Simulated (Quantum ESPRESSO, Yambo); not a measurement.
# A GW chain in Yambo: LiBr (Fm-3m), part 2 of 2

Wanted: ground state, empty states, screening and self-energy for LiBr (Fm-3m).

Quantum ESPRESSO 7.5 and Yambo 5.3.0; PBE and many-body steps on it, plane waves. Known limits of the many-body steps: not at the basis limit; no spin-orbit coupling; coarse k mesh.

So far. Step 2 (Ground state): The gap is direct, at Γ. Step 3 (Bands along the symmetry lines): The gap is 4.933 eV, −0.005 eV from the run before at this level.

## Step 4: Empty states on the mesh, 4×4×4 mesh, 104 bands

Level of this step: DFT, PBE, plane waves, norm-conserving pseudopotentials (Quantum ESPRESSO).

The sums over transitions need many empty states on a uniform mesh; this step solves for them.

Input file pw.in:

```
&control
  calculation = 'nscf'
  prefix = 'x'
  outdir = 'o'
  pseudo_dir = 'pseudo'
/
&system
  ibrav = 0
  nat = 2
  ntyp = 2
  ecutwfc = 76.0
  nbnd = 104
  force_symmorphic = .true.
/
&electrons
  conv_thr = 1e-9
  electron_maxstep = 80
  diago_full_acc = .true.
  diago_thr_init = 5e-6
/
ATOMIC_SPECIES
  Li 6.94 Li.upf
  Br 79.904 Br.upf
CELL_PARAMETERS angstrom
  0.0000000000 2.7506500000 2.7506500000
  2.7506500000 0.0000000000 2.7506500000
  2.7506500000 2.7506500000 0.0000000000
ATOMIC_POSITIONS crystal
  Li 0.0000000000 0.0000000000 0.0000000000
  Br 0.5000000000 0.5000000000 0.5000000000
K_POINTS automatic
  4 4 4 0 0 0
```

Launch:

```console
> OMP_NUM_THREADS=1 mpirun -n 4 pw.x -nk 4 -in pw.in > pw.out
```

The program printed:

```text
[banner, memory and clock lines left out]
Program PWSCF v.7.5 starts

     Atomic positions and unit cell read from directory:
     o/x.save/

     Message from routine setup:
     using ibrav=0 with symmetry is DISCOURAGED, use correct ibrav instead

     G-vector sticks info

     bravais-lattice index     =            0
     lattice parameter (alat)  =       7.3510  a.u.
     unit-cell volume          =     280.8876 (a.u.)^3
     number of atoms/cell      =            2
     number of atomic types    =            2
     number of electrons       =        20.00
     number of Kohn-Sham states=          104
     kinetic-energy cutoff     =      76.0000  Ry
     charge density cutoff     =     304.0000  Ry
     Exchange-correlation= PBE
                           (   1   4   3   4   0   0   0)

     celldm(1)=   7.351047  celldm(2)=   0.000000  celldm(3)=   0.000000
     celldm(4)=   0.000000  celldm(5)=   0.000000  celldm(6)=   0.000000

     crystal axes: (cart. coord. in units of alat)
               a(1) = (   0.000000   0.707107   0.707107 )
               a(2) = (   0.707107   0.000000   0.707107 )
               a(3) = (   0.707107   0.707107   0.000000 )

     reciprocal axes: (cart. coord. in units 2 pi/alat)
               b(1) = ( -0.707107  0.707107  0.707107 )
               b(2) = (  0.707107 -0.707107  0.707107 )
               b(3) = (  0.707107  0.707107 -0.707107 )
     Pseudo is Norm-conserving, Zval =  3.0
     Generated using ONCVPSP code by D. R. Hamann
     Using radial grid of 1944 points,  4 beta functions with:
     Pseudo is Norm-conserving + core correction, Zval = 17.0
     Generated using ONCVPSP code by D. R. Hamann
     Using radial grid of 1098 points,  6 beta functions with:
     Li                3.00     6.94000     Li( 1.00)
     Br               17.00    79.90400     Br( 1.00)

     48 Sym. Ops., with inversion, found

   Cartesian axes

     site n.     atom                  positions (alat units)
         1        Li     tau(   1) = (   0.0000000   0.0000000   0.0000000  )
         2        Br     tau(   2) = (   0.7071068   0.7071068   0.7071068  )

     number of k points=     8
                       cart. coord. in units 2pi/alat
        k(    1) = (   0.0000000   0.0000000   0.0000000), wk =   0.0312500
        k(    2) = (   0.1767767   0.1767767  -0.1767767), wk =   0.2500000
        k(    3) = (  -0.3535534  -0.3535534   0.3535534), wk =   0.1250000
[...]
k(    7) = (  -0.7071068   0.0000000   0.0000000), wk =   0.0937500
        k(    8) = (  -0.7071068   0.3535534   0.0000000), wk =   0.1875000

     Dense  grid:    25125 G-vectors     FFT dimensions: (  45,  45,  45)

     The potential is recalculated from file :
     o/x.save/charge-density

     Starting wfcs are   11 randomized atomic wfcs +   93 random wfcs

     Band Structure Calculation

     End of band structure calculation

          k = 0.0000 0.0000 0.0000 (  3143 PWs)   bands (ev):

   -55.1748 -55.1748 -55.1721 -55.1721 -55.1721 -40.6647  -9.7462   3.6882
     3.6882   3.6882   8.6263  14.2095  14.2095  14.2095  15.9383  15.9383
    15.9383  16.9235  16.9235  17.6403  25.9515  33.1193  33.1193  33.1193
[...]
k = 0.1768 0.1768-0.1768 (  3134 PWs)   bands (ev):

[...]
k =-0.3536-0.3536 0.3536 (  3142 PWs)   bands (ev):

[...]
88.8228  88.8228  89.3939  90.5695  91.6243  91.6243  91.7401  92.5490
    95.0319  95.0319  95.0492  95.0492  97.6191  97.7844  97.8386  97.8386

          k = 0.3536 0.0000 0.0000 (  3122 PWs)   bands (ev):

     [... further k-points ...]

     highest occupied, lowest unoccupied level (ev):     3.6882    8.6263

     XML data file, pseudopotentials, collected wavefunctions
```

Wall time 6.3 s (4 MPI ranks of Arm Neoverse V1, shared host); peak memory 0.31 GiB.

This step gave:

| Property | Result |
| --- | --- |
| gap | 4.938 eV |
| k of the valence top | 0, 0, 0 |
| k of the conduction bottom | 0, 0, 0 |
| least direct gap | 4.938 eV |
| k points computed | 8 |
| lowest point of the top converged band, above the valence top | 91.8392 eV |

On this mesh the gap is 4.938 eV.

## Step 5: Conversion and set-up

This step: Yambo 5.3.0; conversion and set-up on PBE, plane waves, norm-conserving pseudopotentials.

The states are converted to the many-body program's format and the q mesh is built.

Launch:

```console
> (cd o/x.save; p2y > p2y.log; mv SAVE ../..); yambo > setup.log
```

The program printed:

```text
 Yambo, version 5.3.0

 [02] CORE Variables Setup
 =========================

  [02.01] Unit cells
  ==================

  Cell kind             :  FCC
  Atoms in the cell     :  Li  Br
  number of Li atoms    :  1
  number of Br atoms    :  1

  List of atomic masses
  Mass of Li    :  6.940000
  Mass of Br    :  79.90400

  List of atomic coordinates    : [cc]
  Li1       :  0.000000  0.000000  0.000000  order 1
  Br1       :  5.197975  5.197975  5.197975  order 2

  Alat factors          :  5.197975  5.197975  5.197975 [a.u.]
  Direct lattice volume :  280.8876 [a.u.]
  Direct lattice vectors:  A[ 1 ]  A[ 2 ]  A[ 3 ]
   A[ 1 ]:  0.000000  1.000000  1.000000  [iru]
   0.000000  5.197975  5.197975  [cc]
   A[ 2 ]:  1.000000  0.000000  1.000000  [iru]
   5.197975  0.000000  5.197975  [cc]
   A[ 3 ]:  1.000000  1.000000  0.000000  [iru]
   5.197975  5.197975  0.000000  [cc]

  Recip. lattice volume :  0.883094 [a.u.]
  Recip. lattice vectors:  B[ 1 ]  B[ 2 ]  B[ 3 ]
   B[ 1 ]: -0.500000  0.500000  0.500000  [iku]
  -0.604388  0.604388  0.604388  [cc]
   B[ 2 ]:  0.500000 -0.500000  0.500000  [iku]
   0.604388 -0.604388  0.604388  [cc]
   B[ 3 ]:  0.500000  0.500000 -0.500000  [iku]
   0.604388  0.604388 -0.604388  [cc]

  [02.02] Symmetries
  ==================

  Inversion symmetry    : yes
  Spatial inversion     : yes
  Inversion index       :  25
  K-space Time-reversal : no
  Magnetic symmetries   : no
  Group table correct   : yes
  Symmetries units      :  [cc]

   [S  1]:   1.0000     -0.65936E-17 -0.65936E-17 -0.65936E-17   1.0000      0.65936E-17  0.65936E-17  0.65936E-17   1.0000
   [S  2]:  -1.0000      0.65936E-17 -0.65936E-17  0.65936E-17  -1.0000      0.65936E-17 -0.65936E-17 -0.65936E-17   1.0000
   [S  3]:  -1.0000     -0.65936E-17  0.65936E-17  0.65936E-17   1.0000     -0.65936E-17 -0.65936E-17  0.65936E-17  -1.0000
[...]
[... 36 further rows ...]
   [S 47]: -0.65936E-17   1.0000      0.65936E-17  0.65936E-17 -0.65936E-17  -1.0000       1.0000      0.65936E-17 -0.65936E-17
   [S 48]: -0.65936E-17  -1.0000     -0.65936E-17  0.65936E-17  0.65936E-17   1.0000       1.0000     -0.65936E-17  0.65936E-17

  [02.03] Reciprocal space
  ========================

  nG shells         :  280
  nG charge         :  25125
  nG WFs            :   3817
  nC WFs            :  3156
  G-vecs. in first 28 shells:  [ Number ]
     1    9   15   27   51   59   65   89  113
    137   169   181   229   259   283   307   331   339
    387   411   459   531   537   561   609   645   701
    725
  ...
  Shell energy in first 28 shells:  [ mHa ]
    0.00000      547.927      730.569      1461.14      2009.07      2191.71      2922.28      3470.20      3652.85
    4383.42      4931.34      5844.55      6392.48      6575.12      7305.69      7853.62      8036.26      8766.83
[...]
K/Q-points units:
  rlu = crystal or reduced units; cc = cartesian coordinates; iku = interal k-units

  K [1]          [rlu]:  0.000000  0.000000  0.000000
         WF components:  3143
  K [2]          [rlu]: -0.97745E-17 -0.97745E-17  0.25000
         WF components:  3134
  K [3]          [rlu]:  0.19549E-16  0.19549E-16 -0.50000
         WF components:  3142
  K [4]          [rlu]:  0.12908E-17  0.25000      0.25000
         WF components:  3122
  K [5]          [rlu]:  0.19736E-16  0.25000     -0.50000
         WF components:  3140
  [... 2 further k-points ...]
  K [8]          [rlu]:  0.250000 -0.500000 -0.250000
         WF components:  3156

  [02.05] Energies & Occupations
  ==============================

  [X] === General ===
  [X] Electronic Temperature                        :  0.000000  0.000000 [eV K]
  [X] Bosonic    Temperature                        :  0.000000  0.000000 [eV K]
  [X] Finite Temperature mode                       : no
  [X] El. density                                   :  0.48050E+24 [cm-3]
  [X] Fermi Level                                   :  3.688161 [eV]

  [X] === Gaps and Widths ===
  [X] Conduction Band Min                           :  4.938102 [eV]
  [X] Valence Band Max                              :  0.000000 [eV]
  [X] Filled Bands                                  :  10
  [X] Empty Bands                                   :   11  104
  [X] Direct Gap                                    :  4.938102 [eV]
  [X] Direct Gap localized at k                     :  1
  [X] Indirect Gap                                  :  4.938102 [eV]
  [X] Indirect Gap between kpts                     :  1  1
  [X] Last valence band width                       :  1.136711 [eV]
  [X] 1st conduction band width                     :  3.078079 [eV]

  E @ K [1]:  [eV]
   -58.863      -58.863      -58.860      -58.860      -58.860      -44.353      -13.434     -0.77373E-09
  -0.31715E-09   0.0000       4.9381       10.521       10.521       10.521       12.250       12.250
   12.25016  13.23536  13.23536  13.95210  22.26329  29.43113  29.43113  29.43113
  occ @ K [1]
[...]
E @ K [2]:  [eV]
[...]
occ @ K [2]
[...]
E @ K [3]:  [eV]
[...]
occ @ K [3]
[...]
E @ K [4]:  [eV]
[...]
occ @ K [4]
[...]
E @ K [5]:  [eV]
[...]
occ @ K [5]
[...]
[... 2 further k-points ...]
  E @ K [8]:  [eV]
[...]
occ @ K [8]
[...]
2.000000  2.000000  0.000000  0.000000  0.000000  0.000000  0.000000  0.000000
   0.000000  0.000000  0.000000  0.000000  0.000000  0.000000  0.000000  0.000000

 [03] Transferred momenta grid and indexing
 ==========================================

 IBZ Q-points                                      :   8
 BZ  Q-points                                      :   64

 K/Q-points units:
 rlu = crystal or reduced units; cc = cartesian coordinates; iku = interal k-units

 Q [1]          [rlu]:  0.000000  0.000000  0.000000
 Q [2]          [rlu]: -0.97745E-17 -0.97745E-17  0.25000
 Q [3]          [rlu]:  0.19549E-16  0.19549E-16 -0.50000
[...]
Q [7]          [rlu]: -0.25816E-17 -0.50000     -0.50000
 Q [8]          [rlu]:  0.250000 -0.500000 -0.250000

  [03.01] X indexes
  =================

   [03.01.01] Sigma indexes
   ========================

 [06] Game Over & Game summary
```

## Step 6: Screening and self-energy, 4×4×4 mesh, 104 bands, screening to 163.3 eV

G0W0 replaces the xc potential by the self-energy, built once from these orbitals. Only a window of levels is corrected, while the sums run over the empty bands that the input names.

This step: G0W0 on PBE, plane waves, norm-conserving pseudopotentials.

Input file gw1.in:

```
HF_and_locXC
gw0
dyson
ppa
em1d
rim_cut
RandQpts= 1000000
RandGvec= 1 RL
EXXRLvcs= 76 Ry
VXCRLvcs= 304 Ry
Chimod= "HARTREE"
% BndsRnXp
 1 | 104 |
%
NGsBlkXp= 12 Ry
% LongDrXp
 1 | 1 | 1 |
%
% GbndRnge
 1 | 104 |
%
DysSolver= "n"
ExtendOut
PPAPntXp= 27.21138 eV
% QPkrange
 1 | 1 | 9 | 12 |
%
```

Launch:

```console
> OMP_NUM_THREADS=1 mpirun -n 4 yambo -F gw1.in -J gw1 -C gw1 > gw1.log
```

The program printed:

```text
 Yambo, version 5.3.0

 [02] CORE Variables Setup
 =========================

  [... cell, symmetries and grids as in the set-up ...]

  [02.05] Energies & Occupations
  ==============================

  [X] === General ===
  [X] Electronic Temperature                        :  0.000000  0.000000 [eV K]
  [X] Bosonic    Temperature                        :  0.000000  0.000000 [eV K]
  [X] Finite Temperature mode                       : no
  [X] El. density                                   :  0.48050E+24 [cm-3]
  [X] Fermi Level                                   :  3.688161 [eV]

  [X] === Gaps and Widths ===
  [X] Conduction Band Min                           :  4.938102 [eV]
  [X] Valence Band Max                              :  0.000000 [eV]
  [X] Filled Bands                                  :  10
  [X] Empty Bands                                   :   11  104
  [X] Direct Gap                                    :  4.938102 [eV]
  [X] Direct Gap localized at k                     :  1
  [X] Indirect Gap                                  :  4.938102 [eV]
  [X] Indirect Gap between kpts                     :  1  1
  [X] Last valence band width                       :  1.136711 [eV]
  [X] 1st conduction band width                     :  3.078079 [eV]

 [03] Transferred momenta grid and indexing
 ==========================================

 IBZ Q-points                                      :   8
 BZ  Q-points                                      :   64

 K/Q-points units:
 rlu = crystal or reduced units; cc = cartesian coordinates; iku = interal k-units

 Q [1]          [rlu]:  0.000000  0.000000  0.000000
 Q [2]          [rlu]: -0.97745E-17 -0.97745E-17  0.25000
 Q [3]          [rlu]:  0.19549E-16  0.19549E-16 -0.50000
 Q [4]          [rlu]:  0.12908E-17  0.25000      0.25000
 Q [5]          [rlu]:  0.21767E-16  0.25000      0.50000
 Q [6]          [rlu]:  0.19549E-16  0.25000     -0.25000
 Q [7]          [rlu]: -0.25816E-17 -0.50000     -0.50000
 Q [8]          [rlu]:  0.250000 -0.500000 -0.250000

 [04] Coloumb potential Random Integration (RIM)
 ===============================================

  [04.01] RIM initialization
  ==========================

  * Diagonal components only detected *

  8 x (sBL volume)        :  0.110387 [a.u.]
  sBZ random points       :  1000000
  Points outside the sBZ  :   7968281
  RL volume               :  0.883094 [a.u.]
  Integrated volume       :  0.886609 [a.u.]

  [04.02] RIM integrals
  =====================

  Gamma point sphere radius             :  0.087014 [a.u.]
  Points outside the sphere             :   800476
  [Int_sBZ(q=0) 1/q^2]*(Vol_sBZ)^(-1/3) =:  7.776341
                                 should be <:  7.795600

  Summary of Coulomb integrals for non-metallic bands |Q|[au] RIM/Bare

  Q [1] 0.100000E-4 0.997530 * Q [2] 0.261708 1.068455
  Q [4] 0.302194 1.066792 * Q [6] 0.427367 1.029758
  Q [5] 0.501132 1.022667 * Q [3] 0.523415 1.020719
  Q [7] 0.604388 1.017590 * Q [8] 0.675726 1.014588

 [05] Dipoles
 ============

  [05.01] Setup: observables and procedures
  =========================================

 [06] Dynamic Dielectric Matrix (PPA)
 ====================================

 [WR./gw1//ndb.pp]---------------------------------------------------------------
  Brillouin Zone Q/K grids (IBZ/BZ)                :    8   64    8   64
  RL vectors                                       :   3839 [WF]
  Coulomb cutoff potential                         : none
  Electronic Temperature                           :  0.000000 [K]
  Bosonic    Temperature                           :  0.000000 [K]
  PPA    diel. fun.  energies                      : Perdew, Burke & Ernzerhof(X)+Perdew, Burke & Ernzerhof(C)
  wavefunctions                                    : Perdew, Burke & Ernzerhof(X)+Perdew, Burke & Ernzerhof(C)
  Global Gauge                                     : length
  X matrix size                                    :  229
  X band range                                     :    1  104
  X e/h energy range                               : -1.000000 -1.000000 [eV]
  X Time ordering                                  : R
  X Hxc Kernel                                     : HARTREE
  X Drude frequency                                :  0.000000  0.000000
  X poles                                          :  100.0000 [o/o]
  RL vectors in the sum                            :   3839
  [r,Vnl] included                                 : yes
  Field direction                                  :  0.577350E-5  0.577350E-5  0.577350E-5
  BZ energy Double Grid                            : no
  BZ energy DbGd points                            : 0
  BZ Q point size factor                           : -1.000000
  X Optical Averaged directions                    : none

 [07] Local Exchange-Correlation + Non-Local Fock
 ================================================

 [VXC] Plane waves :  25125
 [EXS] Plane waves :   3215

 QP @ state[ 1 ] K range:  1  1
 QP @ state[ 1 ] b range:   9  12

 [xc] Functional : Perdew, Burke & Ernzerhof(X)+Perdew, Burke & Ernzerhof(C)
 [xc] LIBXC used to calculate xc functional
  PP Number of Atomic Species                      :  2
  NLCC RL compoments                               :  25125
  PP Number of Atomic Species                      :  2
  NLCC RL compoments                               :  25125

 [xc] E_xc :  -14.20358 [Ha]
      E_xc :  -28.40717 [Ry]

  Local XC kind (lXC) : Perdew, Burke & Ernzerhof(X)+Perdew, Burke & Ernzerhof(C)
  Non-Local XC kind (nlXC) : Hartree-Fock

  Corrections @ K [1] :  [eV]
 <9|nlXC|9> = -20.02592 -0.10773E-16 <9|lXC|9> = -14.96863 -0.54972E-22
 <10|nlXC|10> = -20.02581 -0.91843E-17 <10|lXC|10> = -14.96863  0.18882E-15
 <11|nlXC|11> = -5.957623 -0.12250E-17 <11|lXC|11> = -9.798776  0.94396E-16
 <12|nlXC|12> = -3.739865 -0.23120E-18 <12|lXC|12> = -8.709827 -0.18882E-15

 [08] Dyson equation: Newton solver
 ==================================

  [08.01] G0W0 (W PPA)
  ====================

  [  GW  ] Bands range     :    1  104
  [GW/PPA] G damping       :  0.100000 [eV]

  QP @ state[ 1 ] K range:  1  1
  QP @ state[ 1 ] b range:   9  12

   Sc/G bands                                       :    1  104
   Sc/G damping                                     :  0.100000 ev
   Sc bands terminator                              : no
   Sx RL components                                 :   3215

   QP @ state[ 1 ] K range                          :  1  1
   QP @ state[ 1 ] b range                          :   9  12
   GF energies kind                                 : Perdew, Burke & Ernzerhof(X)+Perdew, Burke & Ernzerhof(C)
   GF WF`s kind                                     : Perdew, Burke & Ernzerhof(X)+Perdew, Burke & Ernzerhof(C)
   Xs energies kind                                 : Perdew, Burke & Ernzerhof(X)+Perdew, Burke & Ernzerhof(C)
   Xs WF`s kind                                     : Perdew, Burke & Ernzerhof(X)+Perdew, Burke & Ernzerhof(C)

 [11] Game Over & Game summary
```

This step gave:

```
G0W0 gap on the points computed              : 7.834 eV
starting gap on the mesh                     : 4.938 eV
k of the valence top                         : 0, 0, 0
k of the conduction bottom                   : 0, 0, 0
least direct G0W0 gap on the computed points : 7.834 eV
Z at the valence top                         : 0.8190
Z at the conduction bottom                   : 0.8481
```

The gap on the mesh goes from 4.94 eV to 7.83 eV, a correction of +2.90 eV.

Limits: finite bands, cutoff and mesh; no spin-orbit coupling; coarse k mesh. v1 is the top filled band, c1 the lowest empty one. Levels before and after the correction, in eV, zero at the valence-band top of each column:

```
           conduction bottom  valence top
Kohn-Sham               4.94         0.00
     G0W0               7.83         0.00
```

|  | level | energy (eV) |
| --- | --- | --- |
| Kohn-Sham | Γ v2-v1 | 0.000 |
| Kohn-Sham | Γ c1 | 4.938 |
| Kohn-Sham | Γ c2 | 10.521 |
| G0W0 | Γ v2-v1 | 0.000 |
| G0W0 | Γ c1 | 7.834 |
| G0W0 | Γ c2 | 14.026 |

## Step 7: Where the time went

Times are wall times on the hardware named with each run, good to a factor of about two.

| step | time | memory (GiB) |
| --- | --- | --- |
| ground state | 5.3 s | 0.24 |
| bands along the symmetry lines | 4.3 s | 0.21 |
| empty states on the mesh | 6.3 s | 0.31 |

## Step 8: Results

* PBE gap: 4.93 eV, indirect (only 5 meV under the direct gap)
* G0W0 gap on the mesh: 7.83 eV
* GW settings: 4×4×4 mesh, 104 bands, screening to 163.3 eV, Godby-Needs plasmon pole
* known limits: not at the basis limit; no spin-orbit coupling; coarse k mesh

**Reading.** G0W0 moves the gap on the mesh from 4.94 eV to 7.83 eV (+2.90 eV), with Z of 0.82 and 0.85 at the edges. Only 1 of the mesh's irreducible points was corrected, so a valley elsewhere could overtake. The dearest step here is «screening and self-energy». Bands and cutoff are finite, so the gap is not at the basis limit. The miss can reach some tenths of an eV and take either sign; the mesh is an error of its own. In the G0W0 run levels were corrected at 1 k point alone, so a gap called «on the mesh» is the least over those, and an edge elsewhere would be missed. The 4×4×4 mesh is coarse for this cell, which bears on the long-range parts of exchange and screening. The many-body steps are scalar-relativistic: spin-orbit coupling is not in them.

[Paths, hosts, dates, memory and timing lines, banners, echoed tables and standing remarks are left out of the program output.]

[Logs are printed without paths, hosts, clocks, repeated set-up lines and the standing remarks that a program may print on its own settings, such as how far it seeks lower states.]

[Runs of the session that timed out or met a known fault of the program may be left out.]

[Hosts, paths, dates, database ids (printed as entryN), source tags and the programs' standing remarks are cut or masked in the printed files.]
